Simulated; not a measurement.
## SiO2 (Quartz): G0W0 levels on several kinds of atomic data

Wanted: the error that frozen cores and pseudisation leave in GW for SiO2 (Quartz).

Main program and level: unnamed code; G0W0 on PBE, plane waves, several kinds of atomic data.

**1. Starting point**

It takes space group P3_121 (No. 152, trigonal). Conventional cell: a = 4.916 Å, b = 4.916 Å, c = 5.409 Å, α = 90.00°, β = 90.00°, γ = 120.00°. Si has 4 O at 1.61 Å nearest. O has 2 Si at 1.61 Å nearest. Farther neighbours and most contacts between anions are not listed.

The cell and positions come from the Crystallography Open Database and are kept as given unless a step says otherwise.

**2. PAW set soft_1 data**

Now the one-shot GW correction: screening in the RPA, then the self-energy of the levels asked for. This step takes PAW set soft_1 files.

This step: G0W0 on PBE, plane waves, PAW; PAW set soft_1.

Input file input.yaml:

```yaml
crystal:
  lattice:
    - [4.9158, 0.0, 0.0]
    - [-2.4579, 4.2572076799, 0.0]
    - [0.0, 0.0, 5.4091]
  atoms:
    - { symbol: Si, position: [0.5303, 0.0, 0.3333333333] }
    - { symbol: Si, position: [0.0, 0.5303, 0.6666666667] }
    - { symbol: Si, position: [0.4697, 0.4697, 0.0] }
    - { symbol: O, position: [0.1462, 0.4142, 0.881] }
    - { symbol: O, position: [0.5858, 0.732, 0.2143333333] }
    - { symbol: O, position: [0.268, 0.8538, 0.5476666667] }
    - { symbol: O, position: [0.4142, 0.1462, 0.119] }
    - { symbol: O, position: [0.732, 0.5858, 0.7856666667] }
    - { symbol: O, position: [0.8538, 0.268, 0.4523333333] }
kpoints:
  mp_grid: { grid: [3, 3, 2] }
hamiltonian:
  xc: pbe
  pseudopotentials: { kind: paw, paw: { folder: soft_1 } }
scf:
  occupations: { method: fixed }
gw:
  n_empty_bands: 472
  ecut_chi: 150.0
  qp_bands: [v6, c3]
  qp_kpoints: [[0, 0, 0]]
  screening: { model: contour_deformation }
```

Launch:

```console
$ dft run input.yaml --threads 2 --pin off --max-ram 73728MiB --backend cuda --events-out ev --progress --plain --runs-dir out --devices 1 --max-vram 13GiB
```

Numbers of over 12 decimals in the logs are rounded to 6 here.

What it wrote:

```text
GPUs: using 1 of 1 available (devices: 1).
Engine: dft, x86_64-unknown-linux-gnu
Pseudopotentials: kind: paw
Pseudopotential: Si, paw, valence charge 4, recommended cutoff 420 eV (normal), soft_1/Si.paw
Pseudopotential: O, paw, valence charge 6, recommended cutoff 420 eV (normal), soft_1/O.paw
Functional definition: PBE
  parameter kappa = 0.804
  parameter beta = 0.066725
  exchange = pbe_x(kappa = kappa, mu = beta*pi^2/3)
  correlation = pbe_c(beta = beta)
device memory: the entry about to start is reckoned to put 1.2 GiB on a device that reports 52.6 GiB free (of which the cap on the GPU budget leaves the run 13.0 GiB)
GPU FFT provider: cuFFT
GPU libraries: cuBLAS 13.8.2, cuFFT 12.4.0, cuSOLVER 12.3.4
Crystal: 9 atoms, lattice volume = 113.199 Å³
Basis set: ecut = 420 eV, 2209 PW (Γ)
Bands: 33, of which v1, the nominal top of the filled ones, is band 24 counted from 1 (23 counted from 0)
Symmetry: 6 space group operations
Space group: P3121 (ITA 152), of the structure as read, at distance tolerance 4.8e-5 Å
k-points: 6 of 18 (time reversal used)
Non-local potential: Si, projectors of the file, l = 0: 2, l = 1: 2, l = 2: 1
Non-local potential: O, projectors of the file, l = 0: 2, l = 1: 2, l = 2: 1
PAW form: soft (Blöchl's): semilocal exchange-correlation on the pseudo side does not see the compensation charge
PAW one-centre angular grid: Si, 110 points (default); XC on 64 Gauss nodes
PAW one-centre angular grid: O, 110 points (default); XC on 64 Gauss nodes
Initial density: superposition of atomic densities (chi_scale 0.1, normalization cell, long waves kept (reshape's long-wave potential 0.01 eV rms))
Initial wavefunctions: pseudopotential atomic-orbital guess
GPU buffer pool allocated for 51840 grid points (all kernels)
GPU transforms: local potential and band sums: pruned to the plane-wave sphere, on 36×36×40
Functional: x = pbe(κ = 0.804, μ = 0.219515), c = pbe(β = 0.066725)
SCF iter   1: F=—  HF=-5327.311008 eV  |F-HF|=—  |Δ(HF+E_count)|=         —  Δρ=1.35e-1  dr2=1.84e1  ethr=3.10e-3  ⟨swp⟩=5.0  Hψ=855  notcnv=0  defer=33
preconditioner: auto → Resta (q_TF=auto, 2.365 Å⁻¹)  ε∞=2.7  [insulator: Δε(μ)=7.406 eV  Ē_g=18.280 eV  n_scr=22 (ndim 8)  ℏωp=24.2 eV  f_vac=0.003  ε∞_Penn≈2.7]
SCF iter   2: F=—  HF=-5322.203520 eV  |F-HF|=—  |Δ(HF+E_count)|=    5.11e0  Δρ=4.39e-2  dr2=9.33e-1  ethr=3.10e-3  ⟨swp⟩=3.7  Hψ=537  notcnv=0  defer=34
SCF iter   3: F=—  HF=-5322.139390 eV  |F-HF|=—  |Δ(HF+E_count)|=   6.41e-2  Δρ=2.18e-2  dr2=2.99e-1  ethr=1.94e-3  ⟨swp⟩=2.0  Hψ=199  notcnv=0  defer=39
SCF iter   4: F=—  HF=-5322.157290 eV  |F-HF|=—  |Δ(HF+E_count)|=   1.79e-2  Δρ=1.61e-3  dr2=2.24e-3  ethr=6.22e-4  ⟨swp⟩=3.0  Hψ=344  notcnv=0  defer=39
SCF iter   5: F=—  HF=-5322.161753 eV  |F-HF|=—  |Δ(HF+E_count)|=   4.46e-3  Δρ=3.29e-4  dr2=1.36e-4  ethr=4.67e-6  ⟨swp⟩=3.0  Hψ=327  notcnv=0  defer=40
SCF iter   6: F=—  HF=-5322.161907 eV  |F-HF|=—  |Δ(HF+E_count)|=   1.54e-4  Δρ=6.47e-5  dr2=6.54e-6  ethr=2.83e-7  ⟨swp⟩=2.0  Hψ=313  notcnv=0  defer=40
SCF iter   7: F=—  HF=-5322.161922 eV  |F-HF|=—  |Δ(HF+E_count)|=   1.52e-5  Δρ=1.14e-5  dr2=1.34e-7  ethr=1.36e-8  ⟨swp⟩=2.0  Hψ=355  notcnv=0  defer=38
SCF iter   8: F=-5322.161922 eV  HF=-5322.161922 eV  |F-HF|=8.94e-9  |Δ(HF+E_count)|=   4.27e-7  Δρ=2.28e-6  dr2=6.06e-9  ethr=2.08e-10  ⟨swp⟩=14.2  Hψ=1096  notcnv=0
SCF 1 converged in 8 iterations: F = -5322.161922 eV  dr2 = 6.06e-9
[...]
device memory: the entry about to start is reckoned to put 1.7 GiB on a device that reports 50.6 GiB free (of which the cap on the GPU budget leaves the run 13.0 GiB)
NSCF: frozen V_eff on 6 k-points
[...]
device memory: the entry about to start is reckoned to put 4.4 GiB on a device that reports 50.5 GiB free (of which the cap on the GPU budget leaves the run 13.0 GiB)
NSCF: frozen V_eff on 6 k-points
G₀W₀ screening: q 1/6
[... further progress lines ...]
device memory: the entry about to start is reckoned to put 0.5 GiB on a device that reports 59.0 GiB free (of which the cap on the GPU budget leaves the run 13.0 GiB)
NSCF: frozen V_eff on 1 k-points
device memory: the entry about to start is reckoned to put 0.5 GiB on a device that reports 59.0 GiB free (of which the cap on the GPU budget leaves the run 13.0 GiB)
NSCF: frozen V_eff on 1 k-points
SCF converged after 8 iterations
Free energy (F): -5322.161922 eV
Harris-Foulkes:  -5322.161922 eV  (|F-HF|=8.94e-9)
Internal energy: -5322.161922 eV  (E = F + TS)
E sigma→0 (E₀):  -5322.161922 eV
Fermi energy:    2.506112 eV
--- Per-component energies (eV) ---
  E_band       = -207.012011
  E_kinetic    = 1170.188866
  E_local      = -2937.727147  (includes V_loc(G=0)·N_el)
  E_nonlocal   = 381.359970
  E_hartree    = 1076.154866
  E_xc         = -604.012589
  E_vxc        = -698.158918  (∫ρ·V_xc dr)
  E_paw        = -2519.155993  (= ΣΔE_a)
  E_vpaw       = -274.989428  (= ΣTr[D̂ρ^β])
  E_aug_tail   = 0.005007  (compensation charges beyond the density's cutoff)
  E_ewald      = -1888.974903
  E_smearing   = -0.000000  (= −TS)
  E_closure    = 0.000000  (closes the sum)
  Σ components = -5322.161922   (vs F -5322.161922, Δ=0.00e0)
--- Band table (eV; the first three rows and the last of 6) ---
  k-point 0: bands = [... 20 lower, 1.5080, 1.8207, 2.1931, 2.1931, 8.5061, 11.8295, 11.8295, 12.2835, ... 5 higher]
  k-point 1: bands = [... 20 lower, 1.3087, 2.2921, 2.2921, 2.4150, 10.4574, 10.4574, 11.5754, 12.2594, ... 5 higher]
  k-point 2: bands = [... 20 lower, 1.4887, 1.6801, 2.2619, 2.4159, 9.9334, 11.8350, 11.9630, 12.4526, ... 5 higher]
  k-point 5: bands = [... 20 lower, 1.5707, 1.7441, 1.9219, 1.9219, 11.5330, 12.3162, 12.3162, 12.6112, ... 5 higher]
--- G₀W₀: contour deformation, 6 samples at zero and on the imaginary axis and 1 off it, 18 q-points, 472 empty bands' worth ---
  eigenvalues of the whole cell's RPA ε∞ on this k-mesh (on a slab, of 1 + 4πα/V) = 2.3379, 2.3379, 2.3680; static W/v taken at q = 0 is 0.425468
  bands read: the sum over 496 bands ends inside a degenerate multiplet in 1 slot, whose members it reads at an even weight; the widest, k=1: bands 496 to 497 (counted from 1) at 1/2 each
    ik  band        ε_KS         Σx   Σc(E_QP)       V_xc       Z   E_QP_lin       E_QP  E_QP is
     0    19      1.0508   -26.1843     4.1690   -20.0628  0.8051    -0.9349    -0.9016  root
     0    20      1.5080   -25.9967     4.2242   -19.7992  0.8044    -0.4997    -0.4652  root
     0    21      1.5080   -25.9967     4.2242   -19.7992  0.8044    -0.4997    -0.4652  root
     0    22      1.8207   -26.4198     4.1941   -20.3098  0.8051    -0.1265    -0.0952  root
     0    23      2.1931   -26.3158     4.1149   -20.3259  0.8065     0.2892     0.3183  root
     0    24      2.1931   -26.3158     4.1149   -20.3259  0.8065     0.2892     0.3183  root
     0    25      8.5061    -7.7771    -3.4775   -12.4045  0.8655     9.6624     9.6559  root
     0    26     11.8295    -6.6091    -3.9447   -11.9548  0.8583    13.2422    13.2305  root
     0    27     11.8295    -6.6091    -3.9447   -11.9548  0.8583    13.2422    13.2305  root
```

Elapsed: 7.4 s, on 1 × NVIDIA H100 80GB HBM3 (shared by 6 runs) with 2 threads of AMD EPYC 7R13 (Zen 3), shared host; peak memory 1.3 GiB; 8.5 s of CPU time.

Numbers from this step:

```
bands summed                                 : 496
RPA ε∞ on this mesh (eigenvalues)            : 2.338, 2.338, 2.368
plane waves in the screening matrix          : 455
q-points in the mesh                         : 18
least direct G0W0 gap on the computed points : 9.338 eV
```

**3. Hard PAW data**

This step: G0W0 on PBE, plane waves, PAW.

Edit input.yaml of step 2 so:

```diff
@@ -19,3 +19,3 @@
   xc: pbe
-  pseudopotentials: { kind: paw, paw: { folder: soft_1 } }
+  pseudopotentials: { kind: paw, source: dft }
 scf:
```

What it wrote:

```text
GPUs: using 1 of 1 available (devices: 1).
[...]
GPU FFT provider: cuFFT
GPU libraries: cuBLAS 13.8.2, cuFFT 12.4.0, cuSOLVER 12.3.4
Crystal: 9 atoms, lattice volume = 113.199 Å³
Basis set: ecut = 930 eV, 7287 PW (Γ)
Bands: 33, of which v1, the nominal top of the filled ones, is band 24 counted from 1 (23 counted from 0)
[... 1 set-up line left out ...]
[...]
k-points: 6 of 18 (time reversal used)
[...]
GPU buffer pool allocated for 230400 grid points (all kernels)
[...]
SCF iter   1: F=—  HF=-5327.216448 eV  |F-HF|=—  |Δ(HF+E_count)|=         —  Δρ=1.37e-1  dr2=1.86e1  ethr=3.10e-3  ⟨swp⟩=6.0  Hψ=957  notcnv=0  defer=34
[...]
SCF iter   7: F=-5321.873252 eV  HF=-5321.873251 eV  |F-HF|=2.57e-7  |Δ(HF+E_count)|=   1.07e-5  Δρ=8.47e-6  dr2=7.58e-8  ethr=2.08e-10  ⟨swp⟩=15.3  Hψ=1366  notcnv=0
SCF 1 converged in 7 iterations: F = -5321.873252 eV  dr2 = 7.58e-8
[...]
NSCF: frozen V_eff on 6 k-points
[...]
G₀W₀ screening: q 1/6
[... further progress lines ...]
[...]
SCF converged after 7 iterations
Free energy (F): -5321.873252 eV
[...]
Internal energy: -5321.873252 eV  (E = F + TS)
E sigma→0 (E₀):  -5321.873252 eV
Fermi energy:    2.524862 eV
[...]
--- Band table (eV; the first three rows and the last of 6) ---
  k-point 0: bands = [... 20 lower, 1.5249, 1.8373, 2.2114, 2.2114, 8.5269, 11.8414, 11.8414, 12.2987, ... 5 higher]
  k-point 1: bands = [... 20 lower, 1.3243, 2.3100, 2.3100, 2.4341, 10.4775, 10.4775, 11.5878, 12.2724, ... 5 higher]
  k-point 2: bands = [... 20 lower, 1.5052, 1.6977, 2.2803, 2.4343, 9.9539, 11.8483, 11.9710, 12.4644, ... 5 higher]
  k-point 5: bands = [... 20 lower, 1.5876, 1.7612, 1.9401, 1.9401, 11.5415, 12.3306, 12.3306, 12.6288, ... 5 higher]
[...]
0    19      1.0657   -26.1253     4.1289   -20.0301  0.8049    -0.9344    -0.9005  root
     0    20      1.5249   -25.9841     4.1889   -19.7885  0.8043    -0.5174    -0.4817  root
     0    21      1.5249   -25.9841     4.1889   -19.7885  0.8043    -0.5174    -0.4817  root
     0    22      1.8373   -26.4106     4.1580   -20.3009  0.8050    -0.1470    -0.1143  root
     0    23      2.2114   -26.3053     4.0773   -20.3156  0.8064     0.2688     0.2991  root
     0    24      2.2114   -26.3053     4.0773   -20.3156  0.8064     0.2688     0.2991  root
     0    25      8.5269    -7.7810    -3.4783   -12.4121  0.8655     9.6862     9.6797  root
     0    26     11.8414    -6.5065    -3.9726   -11.8961  0.8581    13.2705    13.2585  root
     0    27     11.8414    -6.5065    -3.9726   -11.8961  0.8581    13.2705    13.2585  root
```

Elapsed: 8.8 s, on 1 × NVIDIA H100 80GB HBM3 (shared by 6 runs) with 2 threads; peak memory 1.7 GiB.

This step gave:

| Item | Value |
| --- | --- |
| bands summed | 496 |
| RPA ε∞ on this mesh (eigenvalues) | 2.335, 2.335, 2.365 |
| plane waves in the screening matrix | 455 |
| q-points in the mesh | 18 |
| least direct G0W0 gap on the computed points | 9.381 eV |

**4. Norm-conserving data**

This step: G0W0 on PBE, plane waves, norm-conserving pseudopotentials.

Edit input.yaml of step 3 so:

```diff
@@ -19,3 +19,3 @@
   xc: pbe
-  pseudopotentials: { kind: paw, source: dft }
+  pseudopotentials: { kind: nc }
 scf:
```

What it wrote:

```text
GPUs: using 1 of 1 available (devices: 1).
[...]
GPU FFT provider: cuFFT
GPU libraries: cuBLAS 13.8.2, cuFFT 12.4.0, cuSOLVER 12.3.4
Crystal: 9 atoms, lattice volume = 113.199 Å³
Basis set: ecut = 1240 eV, 11221 PW (Γ)
Bands: 33, of which v1, the nominal top of the filled ones, is band 24 counted from 1 (23 counted from 0)
[... 1 set-up line left out ...]
[...]
k-points: 6 of 18 (time reversal used)
[...]
0    22      1.8370   -26.4318     4.1719   -20.3105  0.8048    -0.1450    -0.1124  root
     0    23      2.2050   -26.3311     4.0923   -20.3265  0.8063     0.2625     0.2928  root
     0    24      2.2050   -26.3311     4.0923   -20.3265  0.8063     0.2625     0.2928  root
     0    25      8.5270    -7.8085    -3.4789   -12.4499  0.8654     9.6961     9.6895  root
     0    26     11.8304    -6.6056    -3.9549   -11.9610  0.8582    13.2427    13.2309  root
     0    27     11.8304    -6.6056    -3.9549   -11.9610  0.8582    13.2427    13.2309  root
[key lines of the parts left out:]
SCF converged after 8 iterations
Free energy (F): -3140.812145 eV
Fermi energy:    2.519909 eV
```

It took 11 s on 1 × NVIDIA H100 80GB HBM3 (shared by 6 runs) with 2 threads; peak memory 2 GiB.

Numbers from this step:

```
bands summed                                 : 496
RPA ε∞ on this mesh (eigenvalues)            : 2.337, 2.337, 2.367
plane waves in the screening matrix          : 455
least direct G0W0 gap on the computed points : 9.397 eV
```

**5. All-electron data**

This step: G0W0 on PBE, plane waves, all-electron datasets made for the crystal.

Edit input.yaml of step 4 so:

```diff
@@ -19,3 +19,3 @@
   xc: pbe
-  pseudopotentials: { kind: nc }
+  pseudopotentials: { kind: all_electron }
 scf:
```

What it wrote:

```text
GPUs: using 1 of 1 available (devices: 1).
[...]
GPU FFT provider: cuFFT
GPU libraries: cuBLAS 13.8.2, cuFFT 12.4.0, cuSOLVER 12.3.4
Crystal: 9 atoms, lattice volume = 113.199 Å³
Basis set: ecut = 2640 eV, 34911 PW (Γ), exchange–correlation on 180×180×192 points (8 copies of the dense FFT grid, shifted against one another)
Bands: 54, of which v1, the nominal top of the filled ones, is band 45 counted from 1 (44 counted from 0)
[...]
0    43      2.7415   -26.4169     4.1632   -20.3019  0.8058     0.7573     0.7897  root
     0    44      3.1153   -26.3132     4.0859   -20.3167  0.8072     1.1746     1.2047  root
     0    45      3.1153   -26.3132     4.0859   -20.3167  0.8072     1.1746     1.2047  root
     0    46      9.4336    -7.7703    -3.5176   -12.3977  0.8663    10.5494    10.5434  root
     0    47     12.7437    -6.5729    -4.0160   -11.9263  0.8592    14.0917    14.0812  root
     0    48     12.7437    -6.5729    -4.0160   -11.9263  0.8592    14.0917    14.0812  root
[key lines of the parts left out:]
SCF converged after 8 iterations
Free energy (F): -35977.146903 eV
Fermi energy:    3.429058 eV
```

It took 18 s on 1 × NVIDIA H100 80GB HBM3 (shared by 6 runs) with 2 threads; peak memory 3.8 GiB.

Numbers from this step:

```
bands summed                                 : 517
RPA ε∞ on this mesh (eigenvalues)            : 2.349, 2.349, 2.380
plane waves in the screening matrix          : 455
least direct G0W0 gap on the computed points : 9.339 eV
```

**6. The levels at Γ**

PBE levels at Γ, in eV from the top filled level at Γ, which need not be the valence top:

| band | PAW set soft_1 | hard PAW | norm-conserving | all-electron |
| --- | --- | --- | --- | --- |
| v6 | -1.142 | -1.146 | -1.149 | -1.148 |
| v5 | -0.685 | -0.686 | -0.680 | -0.687 |
| v4 | -0.685 | -0.686 | -0.680 | -0.687 |
| v3 | -0.372 | -0.374 | -0.368 | -0.374 |
| v2 | 0.000 | 0.000 | 0.000 | 0.000 |
| v1 | 0.000 | 0.000 | 0.000 | 0.000 |
| c1 | 6.313 | 6.316 | 6.322 | 6.318 |
| c2 | 9.636 | 9.630 | 9.625 | 9.628 |
| c3 | 9.636 | 9.630 | 9.625 | 9.628 |

G0W0 levels at Γ, in eV from the top filled level at Γ, which need not be the valence top:

| band | PAW set soft_1 | hard PAW | norm-conserving | all-electron |
| --- | --- | --- | --- | --- |
| v6 | -1.220 | -1.200 | -1.225 | -1.227 |
| v5 | -0.784 | -0.781 | -0.774 | -0.782 |
| v4 | -0.784 | -0.781 | -0.774 | -0.782 |
| v3 | -0.414 | -0.413 | -0.405 | -0.415 |
| v2 | 0.000 | 0.000 | 0.000 | 0.000 |
| v1 | 0.000 | 0.000 | 0.000 | 0.000 |
| c1 | 9.338 | 9.381 | 9.397 | 9.339 |
| c2 | 12.912 | 12.959 | 12.938 | 12.877 |
| c3 | 12.912 | 12.959 | 12.938 | 12.877 |

Times are wall times on 1 × NVIDIA H100 80GB HBM3 (shared by 6 runs) with 2 threads of AMD EPYC 7R13 (Zen 3), shared host, good to a factor of about two.

| data | cutoff (eV) | plane waves | electrons | time | host memory (GiB) |
| --- | --- | --- | --- | --- | --- |
| PAW set soft_1 | 420 | 2209 | 48.0 | 7.4 s | 1.3 |
| hard PAW | 930 | 7287 | 48.0 | 8.8 s | 1.7 |
| norm-conserving | 1240 | 11221 | 48.0 | 11 s | 2.0 |
| all-electron | 2640 | 34911 | 90.0 | 18 s | 3.8 |

**7. Outcome**

```json
{"PAW set soft_1": "direct gap at Γ 9.34 eV (start 6.31 eV)", "hard PAW": "direct gap at Γ 9.38 eV (start 6.32 eV)", "norm-conserving": "direct gap at Γ 9.40 eV (start 6.32 eV)", "all-electron": "direct gap at Γ 9.34 eV (start 6.32 eV)", "settings": "3×3×2 mesh, 472 empty bands, screening to 150 eV"}
```

Against the all-electron run, the direct G0W0 gap at Γ differs by −0.001 eV (PAW set soft_1), +0.04 eV (hard PAW) and +0.06 eV (norm-conserving), and the starting gap by −0.01, −0.003 and +0.004 eV. The largest difference in any level is +0.08 eV, for c2 on hard PAW data. All runs share mesh, empty bands and screening cutoff, which are modest; harder data converge more slowly in bands, so part of the differences is basis error.

[Paths, hosts, dates, memory and timing lines, banners, echoed tables and standing remarks are left out of the program output.]

[Logs are printed without paths, hosts, clocks, repeated set-up lines and the standing remarks that a program may print on its own settings, such as how far it seeks lower states.]

[Runs of the session that timed out or met a known fault of the program may be left out.]

[Cells called generated may have been cut or substituted from an entry of the Crystallography Open Database or the Materials Project.]

[Hosts, paths, dates, database ids (printed as entryN), source tags and the programs' standing remarks are cut or masked in the printed files.]
